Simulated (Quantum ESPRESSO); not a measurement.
# Core-hole calculation of the Mg K edge in Sr2MgReO6 (I4/m), part 3 of 3

Aim: the near-edge shape at the Mg K edge of Sr2MgReO6 (I4/m), and what the core hole does to it.

Quantum ESPRESSO 7.5; X-ray absorption near-edge structure, plane-wave PAW LDA, one-electron final states by a Lanczos continued fraction.

So far. Step 2 (Ground state of the crystal): The mesh shows no gap, so the system is treated as a metal and the core electron is put at the Fermi level (neutral cell). Step 3 (Spectrum without a core hole, Mg atom 4): Main maxima below 24 eV (height): 4.8 eV (0.57), 12.3 eV (3.38), 16.3 eV (1.68) and 21.6 eV (1.21). A K edge sees empty p states on the absorber.

## (8) Spectrum with XCH, Mg atom 4

The Lanczos recursion gives the spectrum without computing empty bands; each polarisation needs a run of its own on the full k mesh. xe0 is set between filled and empty states, and states below it are cut, here at the Fermi level, which holds the excited electron. The file of filecore holds the core orbital, taken from the hole-free data set.

xspectra.in reads:

```
&input_xspectra
   calculation='xanes_dipole', edge='K'
   prefix='x', outdir='tmp', xiabs=3, xe0=11.5658
   xonly_plot=.false., x_save_file='xanes.sav'
   xniter=3000, xcheck_conv=20, xerror=0.005
   xcoordcrys=.false., xepsilon(1)=1, xepsilon(2)=0, xepsilon(3)=0
/
&plot
   xnepoint=413, xemin=-10, xemax=45, terminator=.true., cut_occ_states=.true.
   xgamma=0.4
/
&pseudos
   filecore='../Mg.wfc'
/
&cut_occ
   cut_desmooth=0.1, cut_stepl=0.05, cut_stepu=0.05, cut_ierror=1e-5
/
7 7 7 0 0 0
```

xspectra_1.in, as its differences from xspectra.in of step 8:

```diff
@@ -5,3 +5,3 @@
    xniter=3000, xcheck_conv=20, xerror=0.005
-   xcoordcrys=.false., xepsilon(1)=1, xepsilon(2)=0, xepsilon(3)=0
+   xcoordcrys=.false., xepsilon(1)=0, xepsilon(2)=0, xepsilon(3)=1
 /
```

On the command line:

```bash
$ OMP_NUM_THREADS=1 mpirun --oversubscribe --bind-to none -np 4 xspectra.x -nk 4 -in xspectra.in > xspectra.out
```

Output:

```text
     [... banner and references ...]
Reading input_file

     calculation: xanes_dipole

     xepsilon  [cartesian coordinates]:   1.000000   0.000000   0.000000

     xonly_plot: FALSE
        => complete calculation: Lanczos + spectrum plot

     filecore (core-wavefunction file): ../Mg.wfc

     main plot parameters:
        cut_occ_states: TRUE
        gamma_mode:  constant
        -> using xgamma [eV]:  0.40
        xemin [eV]: -10.00
        xemax [eV]:  45.00
        xnepoint:  413
        xe0 [eV]:  11.565800 (energy zero read in input file)

     WARNING: variable ef_r is obsolete

                      Reading SCF save directory: x.save

     tmp/x.save/

     Exchange-correlation= PZ
                           (   1   1   0   0   0   0   0)

     G-vector sticks info

                           Getting the Fermi energy

     From SCF save directory:
        ehomo [eV]:   11.8996 (highest occupied level)
        elumo [eV]:   11.9367 (lowest occupied level)
        ef    [eV]:   11.8996

     -> ef (in eV) will be written in x_save_file

                           Energy zero of the spectrum

     -> ef will NOT be used as energy zero of the spectrum
       (because xe0 read in input file)

     G-vector sticks info

     bravais-lattice index     =            0
     lattice parameter (alat)  =      10.6215  a.u.
     unit-cell volume          =     856.6211 (a.u.)^3
     number of atoms/cell      =           10
     number of atomic types    =            4
     number of electrons       =        74.00
     number of Kohn-Sham states=           45
     kinetic-energy cutoff     =      51.0000  Ry
     charge density cutoff     =     360.0000  Ry
     Exchange-correlation= PZ
                           (   1   1   0   0   0   0   0)

     celldm(1)=  10.621474  celldm(2)=   0.000000  celldm(3)=   0.000000
     celldm(4)=   0.000000  celldm(5)=   0.000000  celldm(6)=   0.000000

     crystal axes: (cart. coord. in units of alat)
               a(1) = (   0.000000  -1.000000   0.000000 )
               a(2) = (  -1.000000   0.000000   0.000000 )
               a(3) = (   0.500000  -0.500000  -0.714882 )

     reciprocal axes: (cart. coord. in units 2 pi/alat)
               b(1) = (  0.000000 -1.000000  0.699416 )
               b(2) = ( -1.000000 -0.000000 -0.699416 )
               b(3) = ( -0.000000 -0.000000 -1.398832 )

     PseudoPot. #1 for Re:     Pseudo is Projector augmented-wave + core cor, Zval = 15.0

     PseudoPot. #2 for Sr:     Pseudo is Projector augmented-wave + core cor, Zval = 10.0

     PseudoPot. #3 for Mg:     Pseudo is Projector augmented-wave + core cor, Zval =  3.0

     ../pp/O.lda-n-kjpaw.UPF
     Pseudo is Projector augmented-wave + core cor, Zval =  6.0
     Shape of augmentation charge: PSQ
     Using radial grid of 1095 points,  4 beta functions with:
                l(1) =   0
                l(2) =   0
                l(3) =   1
                l(4) =   1
     Q(r) pseudized with 0 coefficients

     atomic species   valence    mass     pseudopotential
     Re               15.00     1.00000     Re( 1.00)
     Sr               10.00     1.00000     Sr( 1.00)
     Mg0               3.00     1.00000     Mg( 1.00)
     O                 6.00     1.00000     O ( 1.00)

      8 Sym. Ops., with inversion, found

   Cartesian axes

     site n.     atom                  positions (alat units)
         1        Re     tau(   1) = (   0.0000000   0.0000000   0.0000000  )
         2        Sr     tau(   2) = (  -0.5000000  -1.0000000  -0.3574410  )
         3        Sr     tau(   3) = (   0.0000000  -0.5000000  -0.3574410  )
         4        Mg0    tau(   4) = (  -0.5000000  -0.5000000   0.0000000  )
         5        O      tau(   5) = (  -0.2738435  -0.7909565   0.0000000  )
         6        O      tau(   6) = (  -0.7261565  -0.2090435   0.0000000  )
         7        O      tau(   7) = (  -0.7909565  -0.7261565   0.0000000  )
         8        O      tau(   8) = (  -0.2090435  -0.2738435   0.0000000  )
         9        O      tau(   9) = (   0.0000000  -1.0000000  -0.3466377  )
        10        O      tau(  10) = (  -0.5000000  -0.5000000  -0.3682443  )

     number of k points=   343  Marzari-Vanderbilt smearing, width (Ry)=  0.0150

     Number of k-points >= 100: set verbosity='high' to print them.

     Dense  grid:    98781 G-vectors     FFT dimensions: (  72,  72,  72)

     Smooth grid:    42111 G-vectors     FFT dimensions: (  50,  50,  50)

     The potential is recalculated from file :
     tmp/x.save/charge-density

     Starting wfcs are   54 atomic wfcs
     Checking if some PAW data can be deallocated...

               Reading core wavefunction file for the absorbing atom

     ../Mg.wfc successfully read

                              Attributing the PAW radii
                     for the absorbing atom [units: Bohr radius]

        PAW proj 1: r_paw(l= 0)= 3.15  (1.5*r_cut)
        PAW proj 2: r_paw(l= 0)= 3.15  (1.5*r_cut)
        PAW proj 3: r_paw(l= 1)= 3.15  (1.5*r_cut)
        PAW proj 4: r_paw(l= 1)= 3.15  (1.5*r_cut)
        PAW proj 5: r_paw(l= 2)= 3.15  (1.5*r_cut)
        PAW proj 6: r_paw(l= 2)= 3.15  (1.5*r_cut)

        NB: The calculation will not necessary use all these r_paw values.
            - For a edge in the electric-dipole approximation,
              only the r_paw(l=1) values are used.
            - For a K edge in the electric-quadrupole approximation,
              only the r_paw(l=2) values are used.

            - For a L2 or L3 edge in the electric-quadrupole approximation,

              all projectors (s, p and d) are used.

                          Starting XANES calculation
                     in the electric dipole approximation

     Method of calculation based on the Lanczos recursion algorithm
        - STEP 1: Construction of a kpoint-dependent Lanczos basis,
          in which the Hamiltonian is tridiagonal (each 'iter'
          corresponds to the calculation of one more Lanczos vector)
        - STEP 2: Calculation of the cross-section as a continued fraction
          averaged over the k-points.

     ... Begin STEP 1 ...

        Radial transition matrix element(s) used in the calculation of the
        initial vector of the Lanczos basis (|tilde{phi}_abs> normalized)
        | For PAW proj. (l=1) #1: radial matrix element =   0.028277747
        | For PAW proj. (l=1) #2: radial matrix element =   0.045124196

NB: the    86 k-point are not all listed below because npool=  4
        |-------------------------------------------------------------
        ! k-point #     1:  ( 0.0000, -0.0000,  0.0000),  0.0058,   1
        |-------------------------------------------------------------
 okvan= T
        |   Norm of the initial Lanczos vector: 0.29201592E-01
        |   Estimated error at iter     20:   1.00683094
        |   Estimated error at iter     40:   0.83133732
        |   Estimated error at iter     60:   0.47428357
        |   Estimated error at iter     80:   0.33959900
        |   Estimated error at iter    100:   0.12417346
[...]
!   => CONVERGED at iter    200 with error=  0.00031169
        |-------------------------------------------------------------
        ! k-point #     2:  ( 0.0000, -0.0000, -0.1998),  0.0058,   1
        |-------------------------------------------------------------
 okvan= T
        |   Norm of the initial Lanczos vector: 0.29201565E-01
[...]
!   => CONVERGED at iter    280 with error=  0.00301219
        |-------------------------------------------------------------
     [... 83 further k-points ...]
        ! k-point #    86:  (-0.7143, -0.1429, -0.5995),  0.0058,   1
        |-------------------------------------------------------------
 okvan= T
        |   Norm of the initial Lanczos vector: 0.29201796E-01
[...]
|   Estimated error at iter    540:   0.00714539
        |   Estimated error at iter    560:   0.00558128
        |   Estimated error at iter    580:   0.00733596
        !   => CONVERGED at iter    600 with error=  0.00369508

     Results of STEP 1 successfully written in x_save_file
     x_save_file name:
     ->  xanes.sav
     x_save_file version:  2

     ... End STEP 1 ...

     ... Begin STEP 2 ...

     The spectrum is calculated using the following parameters:
        xe0 [eV]:   11.5658
        the occupied states are elimintate from the spectrum
        xemin [eV]: -10.00
        xemax [eV]:  45.00
        xnepoint:  413
        constant broadening parameter [eV]:    0.400
        Core level energy [eV]:  -1303.
         (from electron binding energy of neutral atoms in X-ray data booklet)

     Cross-section successfully written in xanes.dat

     ... End STEP 2 ...

                                END JOB XSpectra
```

Elapsed: 3.7 min, on 4 MPI ranks of AMD EPYC 9R14 (Zen 4), shared host; peak memory 0.17 GiB; 15 min of CPU time.

The Mg K spectrum, Mg atom 4, excited-electron core hole (neutral cell) (energy from the energy zero of the input (xe0, at the border of filled and empty states); intensity scaled to a mean of 1 over the first 20 eV; the points at xe0, where the cut of filled states can leave a spike, are interpolated; polarised curves are means over the symmetry-equivalent atoms):

```tsv
E (eV)	isotropic	ε ⊥ c	ε ∥ c
-2.0	0.03	0.03	0.03
-1.5	0.03	0.03	0.03
-1.0	0.04	0.04	0.04
-0.5	0.05	0.05	0.05
0.0	0.07	0.07	0.06
0.5	0.08	0.08	0.07
1.0	0.07	0.07	0.07
1.5	0.09	0.08	0.09
2.0	0.13	0.13	0.14
2.5	0.22	0.21	0.24
3.0	0.34	0.32	0.36
3.5	0.55	0.53	0.58
4.0	0.91	0.88	0.98
4.5	0.84	0.84	0.84
5.0	0.67	0.69	0.65
5.5	0.60	0.62	0.57
6.0	0.68	0.69	0.67
6.5	0.80	0.80	0.79
7.0	0.85	0.87	0.81
7.5	1.10	1.14	1.03
8.0	1.78	1.83	1.67
8.5	3.15	3.21	3.01
9.0	3.88	3.83	3.98
9.5	3.73	3.61	3.99
10.0	2.80	2.72	2.95
10.5	1.87	1.90	1.80
11.0	1.27	1.32	1.17
11.5	0.92	0.96	0.85
12.0	0.80	0.81	0.78
12.5	0.77	0.76	0.80
13.0	0.73	0.73	0.73
13.5	0.70	0.70	0.72
14.0	0.69	0.69	0.68
14.5	0.88	0.90	0.84
15.0	0.91	0.93	0.86
15.5	0.83	0.83	0.81
16.0	0.83	0.81	0.87
16.5	0.81	0.81	0.80
17.0	0.82	0.85	0.75
17.5	0.79	0.80	0.78
18.0	0.80	0.76	0.88
18.5	0.74	0.67	0.88
19.0	0.66	0.58	0.81
19.5	0.62	0.60	0.66
20.0	0.63	0.66	0.56
20.5	0.69	0.73	0.61
21.0	0.81	0.82	0.79
21.5	0.93	0.90	0.97
22.0	0.93	0.92	0.95
22.5	0.92	0.92	0.92
23.0	0.97	0.97	0.99
23.5	0.91	0.93	0.86
24.0	0.82	0.84	0.79
24.5	0.81	0.82	0.78
25.0	0.75	0.77	0.72
25.5	0.63	0.65	0.58
26.0	0.56	0.58	0.54
26.5	0.56	0.56	0.54
27.0	0.46	0.46	0.47
27.5	0.41	0.42	0.38
28.0	0.41	0.42	0.38
28.5	0.42	0.44	0.37
29.0	0.49	0.50	0.48
29.5	0.59	0.59	0.61
30.0	0.62	0.62	0.63
30.5	0.60	0.58	0.65
31.0	0.59	0.57	0.64
31.5	0.55	0.55	0.56
32.0	0.49	0.50	0.47
```

Main maxima below 24 eV (height): 4.2 eV (0.94), 9.2 eV (3.93), 14.8 eV (0.94) and 23.1 eV (0.98). 

The total-energy difference is 1307.59 eV. One term is added: -12.89 eV, since the hole is spin-paired here and a spin-polarised one costs that much less in the free atom (computed apart). The photon energy is then 1294.70 eV. The tabulated edge of the element is 1303 eV. The functional leaves an error in such absolute values: in the free atom LDA prices this hole 6.5 eV below PBE (computed apart), and PBE is itself good to a few eV.

## (9) Another broadening

The final state's lifetime shortens with energy, so measured features broaden above the edge; the saved Lanczos coefficients are redrawn with a width that grows.

xspectra_plot.in reads:

```
&input_xspectra
   calculation='xanes_dipole', edge='K'
   prefix='x', outdir='tmp', xiabs=3, xe0=11.5658
   xonly_plot=.true., x_save_file='xanes.sav'
   xniter=3000, xcheck_conv=20, xerror=0.005
   xcoordcrys=.false., xepsilon(1)=1, xepsilon(2)=0, xepsilon(3)=0
/
&plot
   xnepoint=413, xemin=-10, xemax=45, terminator=.true., cut_occ_states=.true.
   gamma_mode='variable', gamma_energy(1)=4, gamma_energy(2)=25, gamma_value(1)=0.3, gamma_value(2)=2.5
/
&pseudos
   filecore='../Mg.wfc'
/
&cut_occ
   cut_desmooth=0.1, cut_stepl=0.05, cut_stepu=0.05, cut_ierror=1e-5
/
7 7 7 0 0 0
```

On the command line:

```bash
$ OMP_NUM_THREADS=1 xspectra.x -in xspectra_plot.in > xspectra_plot.out
```

Output:

```text
     [... banner and references ...]
Reading input_file
     -------------------------------------------------------------------------

     calculation: xanes_dipole

     xonly_plot: TRUE
        => only the spectrum plot

     main plot parameters:
        cut_occ_states: TRUE
        gamma_mode:  variable
        -> first, constant up to point ( 4.00, 0.30) [eV]
        -> then, linear up to point (25.00, 2.50) [eV]
        -> finally, constant up to xemax
        xemin [eV]: -10.00
        xemax [eV]:  45.00
        xnepoint:  413
[...]
xemin [eV]: -10.00
        xemax [eV]:  45.00
        xnepoint:  413
        energy-dependent broadening parameter:
         -> first, constant up to point ( 4.00, 0.30) [eV]
         -> then, linear up to point (25.00, 2.50) [eV]
         -> finally, constant up to xemax
        Core level energy [eV]:  -1303.
         (from electron binding energy of neutral atoms in X-ray data booklet)

     Cross-section successfully written in xanes.dat

     -------------------------------------------------------------------------
                                END JOB XSpectra
     -------------------------------------------------------------------------
[key lines of the parts left out:]
Fermi level [eV]:  11.8996
```

Run time: 10 s. Hardware: 1 MPI rank; peak memory 0.05 GiB.

With a Lorentzian half width 0.3 eV up to 4 eV, rising linearly to 2.5 eV at 25 eV, the maxima are 4.2 eV (1.05) and 9.1 eV (3.05).

## (10) Spectrum with XCH, other settings, Mg atom 4

This attempt departs from the first core-hole run: k mesh from sound to 1×1×1.

xspectra.in, as its differences from that of step 8:

```diff
@@ -17,2 +17,2 @@
 /
-7 7 7 0 0 0
+1 1 1 0 0 0
```

On the command line:

```bash
$ OMP_NUM_THREADS=1 mpirun --oversubscribe --bind-to none -np 4 xspectra.x -in xspectra.in > xspectra.out
```

Output:

```text
     [... banner and references ...]
Reading input_file

     calculation: xanes_dipole

     xepsilon  [cartesian coordinates]:   1.000000   0.000000   0.000000

     xonly_plot: FALSE
        => complete calculation: Lanczos + spectrum plot

     filecore (core-wavefunction file): ../Mg.wfc

     main plot parameters:
        cut_occ_states: TRUE
        gamma_mode:  constant
        -> using xgamma [eV]:  0.40
        xemin [eV]: -10.00
        xemax [eV]:  45.00
        xnepoint:  413
        xe0 [eV]:  11.565800 (energy zero read in input file)

[...]
Results of STEP 1 successfully written in x_save_file
     x_save_file name:
     ->  xanes.sav
     x_save_file version:  2

     ... End STEP 1 ...

     ... Begin STEP 2 ...

     The spectrum is calculated using the following parameters:
        xe0 [eV]:   11.5658
        the occupied states are elimintate from the spectrum
        xemin [eV]: -10.00
        xemax [eV]:  45.00
        xnepoint:  413
        constant broadening parameter [eV]:    0.400
        Core level energy [eV]:  -1303.
         (from electron binding energy of neutral atoms in X-ray data booklet)

     Cross-section successfully written in xanes.dat

     ... End STEP 2 ...

                                END JOB XSpectra
```

The job ended after 6.4 s (4 MPI ranks; peak memory 0.14 GiB; 22 s of CPU time).

The run finished. A setting was moved off its sound value on purpose, so it serves as a test and not as the result.

The fault put into the input: the spectrum is summed over the zone centre alone.

The scaled spectrum changes by 86 % r.m.s. The highest intensity below 16 eV goes from 9.2 eV (3.93) to 9.2 eV (10.74).

```tsv
E (eV)	first run	this run
-2.0	0.03	0.02
-0.5	0.05	0.03
1.0	0.07	0.05
2.5	0.22	0.14
4.0	0.91	0.77
5.5	0.60	0.19
7.0	0.85	0.41
8.5	3.15	2.79
10.0	2.80	2.16
11.5	0.92	0.36
13.0	0.73	0.39
14.5	0.88	0.17
16.0	0.83	0.27
17.5	0.79	0.45
19.0	0.66	2.44
20.5	0.69	2.02
22.0	0.93	0.77
23.5	0.91	0.79
25.0	0.75	0.19
26.5	0.56	0.08
28.0	0.41	0.08
29.5	0.59	0.41
31.0	0.59	0.33
```

## (11) What the core hole does

Both curves are counted from their own zero, so only the shift of weight within the empty states shows.

```tsv
E (eV)	no hole	XCH
-2.0	0.02	0.03
-1.0	0.02	0.04
0.0	0.05	0.07
1.0	0.04	0.07
2.0	0.04	0.13
3.0	0.08	0.34
4.0	0.27	0.91
5.0	0.54	0.67
6.0	0.24	0.68
7.0	0.20	0.85
8.0	0.22	1.78
9.0	0.36	3.88
10.0	0.79	2.80
11.0	1.44	1.27
12.0	3.05	0.80
13.0	2.53	0.73
14.0	2.02	0.69
15.0	1.43	0.91
16.0	1.59	0.83
17.0	1.62	0.82
18.0	1.45	0.80
19.0	1.40	0.66
20.0	1.14	0.63
21.0	1.14	0.81
22.0	1.15	0.93
23.0	1.04	0.97
24.0	1.39	0.82
25.0	1.89	0.75
26.0	1.58	0.56
27.0	1.22	0.46
28.0	0.88	0.41
29.0	0.61	0.49
30.0	0.62	0.62
31.0	0.81	0.59
32.0	0.85	0.49
```

With each curve scaled to its own mean, the area from −2 to 6 eV with the hole is 2.5 against 1.2, and the centre of weight from −1 to 20 eV moves by -3.1 eV: the hole pulls the absorber's empty states down.

## (12) Runs not followed above

These runs aren't followed: redraws of a spectrum that repeat one shown, runs with a planted fault or a state judged unsound, or a program's part that gave no sound spectrum.

| program | step | status | elapsed |
| --- | --- | --- | --- |
| Quantum ESPRESSO | spectrum with XCH, other settings | converged | 46 s |

## (13) What came out

```yaml
absorber_and_edge: Mg K, atom 4 of the ground-state input (counted from 1)
surroundings: 6 O at 2.07 Å (octahedral, site symmetry 4/m)
highest_intensity_below_16_ev: 9.2 eV above the zero, height 3.93
photon_energy_of_the_zero_with_the_added_terms: 1294.7 eV (raw 1307.6 eV; LDA puts this hole about 6 eV below PBE, itself good to a few eV)
```

What this shows: The Mg K edge of atom 4, with 6 O at 2.07 Å (octahedral, site symmetry 4/m), has its highest intensity of the first 16 eV at 9.2 eV above the zero, near 1304 eV in photon energy (LDA puts this hole about 6 eV below PBE, itself good to a few eV), 3.9 times the mean level of the first 20 eV (Lorentzian half width 0.4 eV). With each curve scaled to its own mean, the area from −2 to 6 eV with the hole is 2.5 against 1.2, and the centre of weight from −1 to 20 eV moves by -3.1 eV: the hole pulls the absorber's empty states down. At the Mg K edge of atom 4 polarisation matters most near 9.6 eV, where the curves differ by 0.4 on this scale. 2 further runs of this session are left out of this account as redundant. The primitive cell holds an odd number of electrons, so a spin-paired run has to come out metallic; that is right for a metal, but some such compounds are magnetic or distorted insulators. The holes are only 5.6 Å apart, so the shape is probably not converged with cell size; no larger cell was run here. The structure is a computed Materials Project entry and may be a hypothetical form.

[Banner, clock and machine lines of the logs are left out without a mark of their own.]

[Logs are printed without paths, hosts, clocks, repeated set-up lines and the standing remarks that a program may print on its own settings, such as how far it seeks lower states.]

[Hosts, paths, dates, database ids (printed as entryN), source tags and the programs' standing remarks are cut or masked in the printed files.]

[Lists of maxima count a maximum above −3 eV only where it reaches 4 % of the highest in the window and stands out from its surroundings by 2 % of it (1.5 % where it reaches 55 %); shoulders and weaker maxima are passed over, and of the rest the first, up to two pre-edge ones and the few strongest are named.]
